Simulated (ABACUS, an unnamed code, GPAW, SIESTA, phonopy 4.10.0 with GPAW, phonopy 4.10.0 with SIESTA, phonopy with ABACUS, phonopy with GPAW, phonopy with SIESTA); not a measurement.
# TlI (Pm-3m): modes at Γ in several programs, part 2 of 2

Is this structure of TlI (Pm-3m) stable at the zone centre, and do the programs agree?

ABACUS 3.10.1; DFT LDA, scalar-relativistic, plane waves, PseudoDojo norm-conserving pseudopotentials (first level; the others are named where they enter).

So far, highest optical zone-centre mode (no LO-TO term) (cm⁻¹): step 5 (force constants by phonopy, ABACUS LDA (own cell)) 37.7.

The database entry behind the starting cell differs from later determinations by our own check (0.1 to 0.3 % short, probably kX units), so it need not match the best structure at ambient conditions.

## Step 7: From forces to phonons, GPAW LDA

Level of this step: DFT LDA, scalar-relativistic, plane waves, GPAW PAW setups (phonopy 4.10.0 with GPAW).

phonons.py

```python
import numpy as np
import phonopy

ph = phonopy.load('phonopy_disp.yaml', produce_fc=False, is_nac=False)
f = np.load('forces.npy')
ph.forces = f - f.mean(axis=1, keepdims=True)
ph.produce_force_constants()
ph.symmetrize_force_constants()
ph.run_qpoints([[0, 0, 0]])
print('THz', np.round(ph.qpoints.frequencies[0], 3))
ph.set_irreps([0, 0, 0], degeneracy_tolerance=0.05)
ph.show_irreps()
```

Launch:

```
python phonons.py
```

What it wrote:

```text
THz [-0.    -0.    -0.     1.073  1.073  1.073]

-------------------------------
  Irreducible representations
-------------------------------
q-point: [0. 0. 0.]
Point group: m-3m
Point group at q-point: m-3m

Original rotation matrices:

     1         2         3         4         5         6
 --------  --------  --------  --------  --------  --------
  1  0  0  -1  0  0   0 -1  0   0  1  0  -1  0  0   1  0  0
  0  1  0   0 -1  0   1  0  0  -1  0  0   0 -1  0   0  1  0
  0  0  1   0  0 -1   0  0  1   0  0 -1   0  0  1   0  0 -1

     7         8         9        10        11        12
 --------  --------  --------  --------  --------  --------
  0  1  0   0 -1  0   1  0  0  -1  0  0   0 -1  0   0  1  0
 -1  0  0   1  0  0   0 -1  0   0  1  0  -1  0  0   1  0  0
  0  0  1   0  0 -1   0  0 -1   0  0  1   0  0 -1   0  0  1

    13        14        15        16        17        18
 --------  --------  --------  --------  --------  --------
 -1  0  0   1  0  0   0  1  0   0 -1  0   0  0  1   0  0 -1
  0  1  0   0 -1  0   1  0  0  -1  0  0   1  0  0  -1  0  0
  0  0 -1   0  0  1   0  0 -1   0  0  1   0  1  0   0 -1  0

    19        20        21        22        23        24
 --------  --------  --------  --------  --------  --------
  0  0  1   0  0 -1   0  0  1   0  0 -1   0  0  1   0  0 -1
  0 -1  0   0  1  0  -1  0  0   1  0  0   0  1  0   0 -1  0
  1  0  0  -1  0  0   0 -1  0   0  1  0  -1  0  0   1  0  0

    25        26        27        28        29        30
 --------  --------  --------  --------  --------  --------
  0  0 -1   0  0  1   0  0 -1   0  0  1   0  0 -1   0  0  1
  1  0  0  -1  0  0   0 -1  0   0  1  0  -1  0  0   1  0  0
  0 -1  0   0  1  0  -1  0  0   1  0  0   0  1  0   0 -1  0

    31        32        33        34        35        36
 --------  --------  --------  --------  --------  --------
  0  0 -1   0  0  1   0  1  0   0 -1  0   1  0  0  -1  0  0
[...]
37        38        39        40        41        42
 --------  --------  --------  --------  --------  --------
[...]
43        44        45        46        47        48
 --------  --------  --------  --------  --------  --------
[...]
Transformation matrix:

 1.000  0.000  0.000
 0.000  1.000  0.000
 0.000  0.000  1.000

Rotation matrices after transformation matrix:

     E         i        C4        S4       C4^2       sgh
 --------  --------  --------  --------  --------  --------
[...]
C4        S4       C4^2       sgh       C2        sgd
 --------  --------  --------  --------  --------  --------
[...]
C4^2       sgh       C2        sgd       C3        S6
 --------  --------  --------  --------  --------  --------
[...]
C2        sgd       C3        S6        C4        S4
 --------  --------  --------  --------  --------  --------
[...]
C3        S6        C2        sgd       C3        S6
 --------  --------  --------  --------  --------  --------
[...]
C4        S4        C3        S6        C4        S4
 --------  --------  --------  --------  --------  --------
[...]
0  1  0   0 -1  0   0  0  1   0  0 -1   0  0  1   0  0 -1
  1  0  0  -1  0  0   1  0  0  -1  0  0   0 -1  0   0  1  0

    C3        S6        C2        sgd       C3        S6
 --------  --------  --------  --------  --------  --------
  0 -1  0   0  1  0  -1  0  0   1  0  0   0 -1  0   0  1  0
  0  0  1   0  0 -1   0  0  1   0  0 -1   0  0 -1   0  0  1
 -1  0  0   1  0  0   0  1  0   0 -1  0   1  0  0  -1  0  0

    C2        sgd       C3        S6        C4        S4
 --------  --------  --------  --------  --------  --------
 -1  0  0   1  0  0   0  1  0   0 -1  0   1  0  0  -1  0  0
  0  0 -1   0  0  1   0  0 -1   0  0  1   0  0 -1   0  0  1
  0 -1  0   0  1  0  -1  0  0   1  0  0   0  1  0   0 -1  0

Character table:

  1 (  -0.000): T1u
    ( 3,   0.0) ( 3, 180.0) ( 1,   0.0) ( 1, 180.0) ( 1, 180.0) ( 1,   0.0)
    ( 1,   0.0) ( 1, 180.0) ( 1, 180.0) ( 1,   0.0) ( 1, 180.0) ( 1,   0.0)
    ( 1, 180.0) ( 1,   0.0) ( 1, 180.0) ( 1,   0.0) ( 0,   0.0) ( 0,   0.0)
    ( 1, 180.0) ( 1,   0.0) ( 0,   0.0) ( 0,   0.0) ( 1,   0.0) ( 1, 180.0)
    ( 0,   0.0) ( 0,   0.0) ( 1, 180.0) ( 1,   0.0) ( 0,   0.0) ( 0,   0.0)
    ( 1,   0.0) ( 1, 180.0) ( 0,   0.0) ( 0,   0.0) ( 1,   0.0) ( 1, 180.0)
    ( 0,   0.0) ( 0,   0.0) ( 1, 180.0) ( 1,   0.0) ( 0,   0.0) ( 0,   0.0)
    ( 1, 180.0) ( 1,   0.0) ( 0,   0.0) ( 0,   0.0) ( 1,   0.0) ( 1, 180.0)

  4 (   1.073): T1u
    ( 3,   0.0) ( 3, 180.0) ( 1,   0.0) ( 1, 180.0) ( 1, 180.0) ( 1,   0.0)
    ( 1,   0.0) ( 1, 180.0) ( 1, 180.0) ( 1,   0.0) ( 1, 180.0) ( 1,   0.0)
    ( 1, 180.0) ( 1,   0.0) ( 1, 180.0) ( 1,   0.0) ( 0,   0.0) ( 0,   0.0)
    ( 1, 180.0) ( 1,   0.0) ( 0,   0.0) ( 0,   0.0) ( 1,   0.0) ( 1, 180.0)
    ( 0,   0.0) ( 0,   0.0) ( 1, 180.0) ( 1,   0.0) ( 0,   0.0) ( 0,   0.0)
    ( 1,   0.0) ( 1, 180.0) ( 0,   0.0) ( 0,   0.0) ( 1,   0.0) ( 1, 180.0)
    ( 0,   0.0) ( 0,   0.0) ( 1, 180.0) ( 1,   0.0) ( 0,   0.0) ( 0,   0.0)
    ( 1, 180.0) ( 1,   0.0) ( 0,   0.0) ( 0,   0.0) ( 1,   0.0) ( 1, 180.0)
```

Numbers from this step:

| Property | Result |
| --- | --- |
| highest optical zone-centre mode (no LO-TO term) | 35.78 cm⁻¹ |
| lowest optical zone-centre mode | 35.78 cm⁻¹ |

No LO-TO term; unit eigenvectors of the mass-weighted matrix. Modes at Γ, with each element's share of the kinetic energy:

| mode | frequency (cm⁻¹) | symmetry | Tl % | I % |
| --- | --- | --- | --- | --- |
| 1 | 0.0 | T1u | 62 | 38 |
| 2 | 0.0 | T1u | 62 | 38 |
| 3 | 0.0 | T1u | 62 | 38 |
| 4 | 35.8 | T1u | 38 | 62 |
| 5 | 35.8 | T1u | 38 | 62 |
| 6 | 35.8 | T1u | 38 | 62 |

The highest optical mode goes from 37.7 cm⁻¹ in the first level to 35.8 cm⁻¹ in the same cell.

## Step 8: Side by side: ABACUS LDA PseudoDojo 62 (own cell) and GPAW LDA 500

Modes are matched by rank at each shared wavevector, so modes of unlike symmetry can be paired where their order differs.

Worked out from the results:

* root-mean-square difference: 1.88 cm⁻¹
* largest difference: 1.88 cm⁻¹

Mode numbers are those of the first run; the acoustic modes at Γ are left out. Frequencies side by side, by row:

| q (reciprocal lattice) | mode | ABACUS LDA PseudoDojo 62 (own cell) (cm⁻¹) | GPAW LDA 500 (cm⁻¹) |
| --- | --- | --- | --- |
| 0 0 0 | 4 | 37.66 | 35.78 |
| 0 0 0 | 5 | 37.66 | 35.78 |
| 0 0 0 | 6 | 37.66 | 35.78 |

The largest difference on the solved modes is 1.88 cm⁻¹, 5.0 % of the first level's highest frequency.

## Step 9: Relaxing the cell, SIESTA LDA SZP

A level has its own equilibrium cell, which is sought here; levels that aren't relaxed below take the first one's cell. Strictly confined atomic orbitals (SZP) keep the basis small; forces then carry an error of the basis and a ripple from the real-space grid.

This step: DFT LDA, numerical atomic orbitals (SZP), PseudoDojo norm-conserving pseudopotentials converted to PSML (SIESTA 5.4.2).

relax.py

```python
import os
import numpy as np
from ase.io import read, write
from ase.units import Rydberg
from ase.calculators.siesta import Siesta
from ase.calculators.siesta.parameters import Species
from ase.constraints import FixSymmetry
from ase.optimize import BFGS
from ase.filters import FrechetCellFilter

def calculator(label):
    return Siesta(label='siesta', directory=label, command='mpirun -n 2 siesta < PREFIX.fdf > PREFIX.out', xc='PW92', basis_set='SZP',
                  energy_shift=0.01 * Rydberg, mesh_cutoff=800 * Rydberg, spin='non-polarized', pseudo_path=os.path.abspath('pseudo'), symlink_pseudos=True,
                  species=[Species(symbol=e, basis_set='SZP', pseudopotential=e + '.psml') for e in ['Tl', 'I']],
                  fdf_arguments={'kgrid.MonkhorstPack': ['6 0 0 0.0', '0 6 0 0.0', '0 0 6 0.0'], 'SCF.DM.Tolerance': 1e-6, 'MaxSCFIterations': 200, 'SCF.MustConverge': True,
                                 'ElectronicTemperature': '0.01 eV', 'SCF.Mixer.Weight': 0.2, 'SCF.Mixer.History': 8, 'Diag.ParallelOverK': True,
                                 'Grid.CellSampling': ['0.5 0.5 0.0', '0.5 0.0 0.5', '0.0 0.5 0.5']})

atoms = read('POSCAR')
atoms.set_constraint(FixSymmetry(atoms, symprec=1e-3))
atoms.calc = calculator('relax')
opt = BFGS(FrechetCellFilter(atoms), trajectory='relax.traj')
if not opt.run(fmax=0.002, steps=80):
    raise RuntimeError('relaxation not converged')
print('cell', atoms.cell.cellpar().round(4), 'volume per atom', round(atoms.get_volume() / len(atoms), 4))
```

POSCAR

```
Tl I 
 1.0000000000000000
     4.0629172999999996    0.0000000000000000    0.0000000000000000
     0.0000000000000000    4.0629172999999996    0.0000000000000000
     0.0000000000000000    0.0000000000000000    4.0629172999999996
 Tl  I  
   1   1
Direct
  0.0000000000000000  0.0000000000000000  0.0000000000000000
  0.5000000000000000  0.5000000000000000  0.5000000000000000
```

Launch:

```
python relax.py
```

What it wrote:

```text
[clock times left out]
Step          Energy          fmax
BFGS:    0    -2005.124049        0.081247
BFGS:    1    -2005.124317        0.069334
BFGS:    2    -2005.125066        0.001576
cell [ 4.0469  4.0469  4.0469 90.     90.     90.    ] volume per atom 33.1381
```

Step by step:

| step | energy less that of the first step (eV) | volume (Å³) |
| --- | --- | --- |
| 1 | 0.0000 | 67.07 |
| 2 | -0.0003 | 66.95 |
| 3 | -0.0010 | 66.28 |

| conventional cell, symmetrised | before | after | change |
| --- | --- | --- | --- |
| a (Å) | 4.063 | 4.047 | -0.4 % |
| b (Å) | 4.063 | 4.047 | -0.4 % |
| c (Å) | 4.063 | 4.047 | -0.4 % |
| volume (Å³/atom) | 33.53 | 33.14 | -1.2 % |

Final coordinates:

```
Tl I
1.0
     4.04687    0.00000    0.00000
     0.00000    4.04687    0.00000
     0.00000    0.00000    4.04687
Tl I
1 1
Direct
  0.00000 0.00000 0.00000
  0.50000 0.50000 0.50000
```

Worked out from the results:

```
volume per atom : 33.14 Å³
```

Its volume is 1.2 % below that of the first level.

## Step 10: Forces on displaced atoms, SIESTA LDA SZP (own cell)

forces.py

```python
import os
import numpy as np
from ase.io import read, write
from ase.units import Rydberg
from ase.calculators.siesta import Siesta
from ase.calculators.siesta.parameters import Species
from glob import glob

def calculator(label):
    return Siesta(label='siesta', directory=label, command='mpirun -n 2 siesta < PREFIX.fdf > PREFIX.out', xc='PW92', basis_set='SZP',
                  energy_shift=0.01 * Rydberg, mesh_cutoff=800 * Rydberg, spin='non-polarized', pseudo_path=os.path.abspath('pseudo'), symlink_pseudos=True,
                  species=[Species(symbol=e, basis_set='SZP', pseudopotential=e + '.psml') for e in ['Tl', 'I']],
                  fdf_arguments={'kgrid.MonkhorstPack': ['6 0 0 0.0', '0 6 0 0.0', '0 0 6 0.0'], 'SCF.DM.Tolerance': 1e-6, 'MaxSCFIterations': 200, 'SCF.MustConverge': True,
                                 'ElectronicTemperature': '0.01 eV', 'SCF.Mixer.Weight': 0.2, 'SCF.Mixer.History': 8, 'Diag.ParallelOverK': True,
                                 'Grid.CellSampling': ['0.5 0.5 0.0', '0.5 0.0 0.5', '0.0 0.5 0.5']})

forces = []
for name in sorted(glob('POSCAR-*')):
    atoms = read(name, format='vasp')
    atoms.calc = calculator(name.replace('POSCAR', 'disp'))
    forces.append(atoms.get_forces())
    print(name, 'energy', round(atoms.get_potential_energy(), 6), 'eV  largest force', round(float(abs(forces[-1]).max()), 5), 'eV/A', flush=True)
np.save('forces.npy', np.array(forces))
```

POSCAR

```
Tl I 
 1.0000000000000000
     4.0468685999999998    0.0000000000000000    0.0000000000000000
     0.0000000000000000    4.0468685999999998    0.0000000000000000
     0.0000000000000000    0.0000000000000000    4.0468685999999998
 Tl  I  
   1   1
Direct
  0.0000000000000000  0.0000000000000000  0.0000000000000000
  0.5000000000000000  0.5000000000000000  0.5000000000000000
```

displace.py

```python
import phonopy
from phonopy.interface.calculator import read_crystal_structure, write_supercells_with_displacements

cell, info = read_crystal_structure('POSCAR', interface_mode='vasp')
ph = phonopy.Phonopy(cell, supercell_matrix=[1, 1, 1], primitive_matrix='P')
ph.generate_displacements(distance=0.03)
write_supercells_with_displacements('vasp', ph.supercell, ph.supercells_with_displacements)
ph.save('phonopy_disp.yaml')
print(len(ph.supercells_with_displacements), 'displaced supercells of', len(ph.supercell), 'atoms')
```

Launch:

```
python displace.py
python forces.py
```

What it wrote:

```text
POSCAR-001 energy -2005.124692 eV  largest force 0.02521 eV/A
POSCAR-002 energy -2005.124693 eV  largest force 0.0252 eV/A
```

Worked out from the results:

```
net force left over, by displaced cell : 1.00e-5, 3.00e-5 eV/Å
```

The largest force component is 0.025 eV/Å.

## Step 11: From forces to phonons, SIESTA LDA SZP (own cell)

phonons.py is that of step 7.

Launch:

```
python phonons.py
```

What it wrote:

```text
THz [-0.    -0.    -0.     1.619  1.619  1.619]

-------------------------------
  Irreducible representations
-------------------------------
q-point: [0. 0. 0.]
Point group: m-3m
Point group at q-point: m-3m

Original rotation matrices:

     1         2         3         4         5         6
 --------  --------  --------  --------  --------  --------
  1  0  0  -1  0  0   0 -1  0   0  1  0  -1  0  0   1  0  0
  0  1  0   0 -1  0   1  0  0  -1  0  0   0 -1  0   0  1  0
  0  0  1   0  0 -1   0  0  1   0  0 -1   0  0  1   0  0 -1

     7         8         9        10        11        12
 --------  --------  --------  --------  --------  --------
[...]
13        14        15        16        17        18
 --------  --------  --------  --------  --------  --------
[...]
37        38        39        40        41        42
[...]
43        44        45        46        47        48
[...]
Transformation matrix:

 1.000  0.000  0.000
 0.000  1.000  0.000
 0.000  0.000  1.000

[...]
C4        S4       C4^2       sgh       C2        sgd
[...]
C4^2       sgh       C2        sgd       C3        S6
[...]
C2        sgd       C3        S6        C4        S4
[...]
C3        S6        C2        sgd       C3        S6
[...]
C4        S4        C3        S6        C4        S4
[...]
C3        S6        C2        sgd       C3        S6
 --------  --------  --------  --------  --------  --------
[...]
C2        sgd       C3        S6        C4        S4
 --------  --------  --------  --------  --------  --------
[...]
0  0 -1   0  0  1   0  0 -1   0  0  1   0  0 -1   0  0  1
  0 -1  0   0  1  0  -1  0  0   1  0  0   0  1  0   0 -1  0

Character table:

  1 (   0.000): T1u
    ( 3,   0.0) ( 3, 180.0) ( 1,   0.0) ( 1, 180.0) ( 1, 180.0) ( 1,   0.0)
    ( 1,   0.0) ( 1, 180.0) ( 1, 180.0) ( 1,   0.0) ( 1, 180.0) ( 1,   0.0)
    ( 1, 180.0) ( 1,   0.0) ( 1, 180.0) ( 1,   0.0) ( 0,   0.0) ( 0,   0.0)
[...]
4 (   1.619): T1u
[...]
( 0,   0.0) ( 0,   0.0) ( 1, 180.0) ( 1,   0.0) ( 0,   0.0) ( 0,   0.0)
    ( 1, 180.0) ( 1,   0.0) ( 0,   0.0) ( 0,   0.0) ( 1,   0.0) ( 1, 180.0)
```

Numbers from this step:

```
highest optical zone-centre mode (no LO-TO term) : 54.01 cm⁻¹
lowest optical zone-centre mode                  : 54.01 cm⁻¹
```

No LO-TO term; unit eigenvectors of the mass-weighted matrix. Modes at Γ, with each element's share of the kinetic energy:

| mode | frequency (cm⁻¹) | symmetry | Tl % | I % |
| --- | --- | --- | --- | --- |
| 1 | 0.0 | T1u | 62 | 38 |
| 2 | 0.0 | T1u | 62 | 38 |
| 3 | 0.0 | T1u | 62 | 38 |
| 4 | 54.0 | T1u | 38 | 62 |
| 5 | 54.0 | T1u | 38 | 62 |
| 6 | 54.0 | T1u | 38 | 62 |

The highest optical mode goes from 38 cm⁻¹ in the first level to 54 cm⁻¹, in a cell 1.2 % smaller, far more than the cell should explain.

## Step 12: Side by side: ABACUS LDA PseudoDojo 62 (own cell) and SIESTA LDA SZP (own cell)

Numbers from this step:

```
root-mean-square difference : 16.35 cm⁻¹
largest difference          : 16.35 cm⁻¹
```

Optical modes, paired by symmetry label. Frequencies side by side, by row:

| q (reciprocal lattice) | mode | ABACUS LDA PseudoDojo 62 (own cell) (cm⁻¹) | SIESTA LDA SZP (own cell) (cm⁻¹) |
| --- | --- | --- | --- |
| 0 0 0 | 4 | 37.66 | 54.01 |
| 0 0 0 | 5 | 37.66 | 54.01 |
| 0 0 0 | 6 | 37.66 | 54.01 |

The largest difference on the solved modes is 16.4 cm⁻¹, 43 % of the first level's highest frequency, on a mode that goes from 38 to 54 cm⁻¹. With one functional a miss of this size is no scatter between programs: it points to the atomic-orbital basis or the pseudopotentials of the second run.

## Step 13: All levels side by side

Results are set side by side.

Optical modes at the zone centre, no LO-TO term. Levels:

| level | volume (Å³/atom) | highest (cm⁻¹) | median (cm⁻¹) | lowest optical (cm⁻¹) | imaginary modes |
| --- | --- | --- | --- | --- | --- |
| ABACUS LDA PseudoDojo 62 (own cell) | 33.53 | 37.7 | 37.7 | 37.7 | 0 |
| GPAW LDA 500 | 33.53 | 35.8 | 35.8 | 35.8 | 0 |
| SIESTA LDA SZP (own cell) | 33.14 | 54 | 54 | 54 | 0 |

The highest mode spans 35.8 to 54.0 cm⁻¹ over the rows.

## Step 14: Outcome

| Item | Value |
| --- | --- |
| space group after relaxation | Pm-3m |
| highest and lowest optical mode, ABACUS LDA PseudoDojo 62 (own cell) | 38 and 38 cm⁻¹ |
| highest and lowest optical mode, GPAW LDA 500 | 36 and 36 cm⁻¹ |
| highest and lowest optical mode, SIESTA LDA SZP (own cell) | 54 and 54 cm⁻¹ |
| highest optical zone-centre mode (no LO-TO term) (first level) | 37.7 cm⁻¹ |

What this shows: With ABACUS LDA the optical modes of TlI at the zone centre lie at 38 cm⁻¹, so it is stable at Γ. Without the LO-TO term the highest polar mode is the transverse one. In the first level's cell, GPAW LDA 500 misses ABACUS LDA PseudoDojo 62 by 5.0 % of its highest frequency (root mean square). Each in its own relaxed cell, SIESTA LDA SZP misses ABACUS LDA PseudoDojo 62 by 43 % of its highest frequency (root mean square). GPAW LDA 500 and SIESTA LDA SZP (own cell) stand 48 % apart by the same measure. Where modes are paired by rank, a crossing of modes can hide larger changes than these shares show. No row of the table has an imaginary mode at the zone centre; other wavevectors were not solved. No LO-TO term was added to the displaced-cell results, so polar modes near Γ lack their splitting. These are harmonic frequencies at zero temperature: anharmonic shifts and linewidths and thermal expansion are left out. Spin-orbit coupling is left out, which can matter for the heavy elements here. The unnamed code's run uses PAW files made for PBE under another functional.

[Host names and launcher messages were left out of these logs when they were recorded.]

[Logs are printed without paths, hosts, clocks, repeated set-up lines and the standing remarks that a program may print on its own settings, such as how far it seeks lower states.]

[Hosts, paths, dates, database ids (printed as entryN), source tags and the programs' standing remarks are cut or masked in the printed files.]
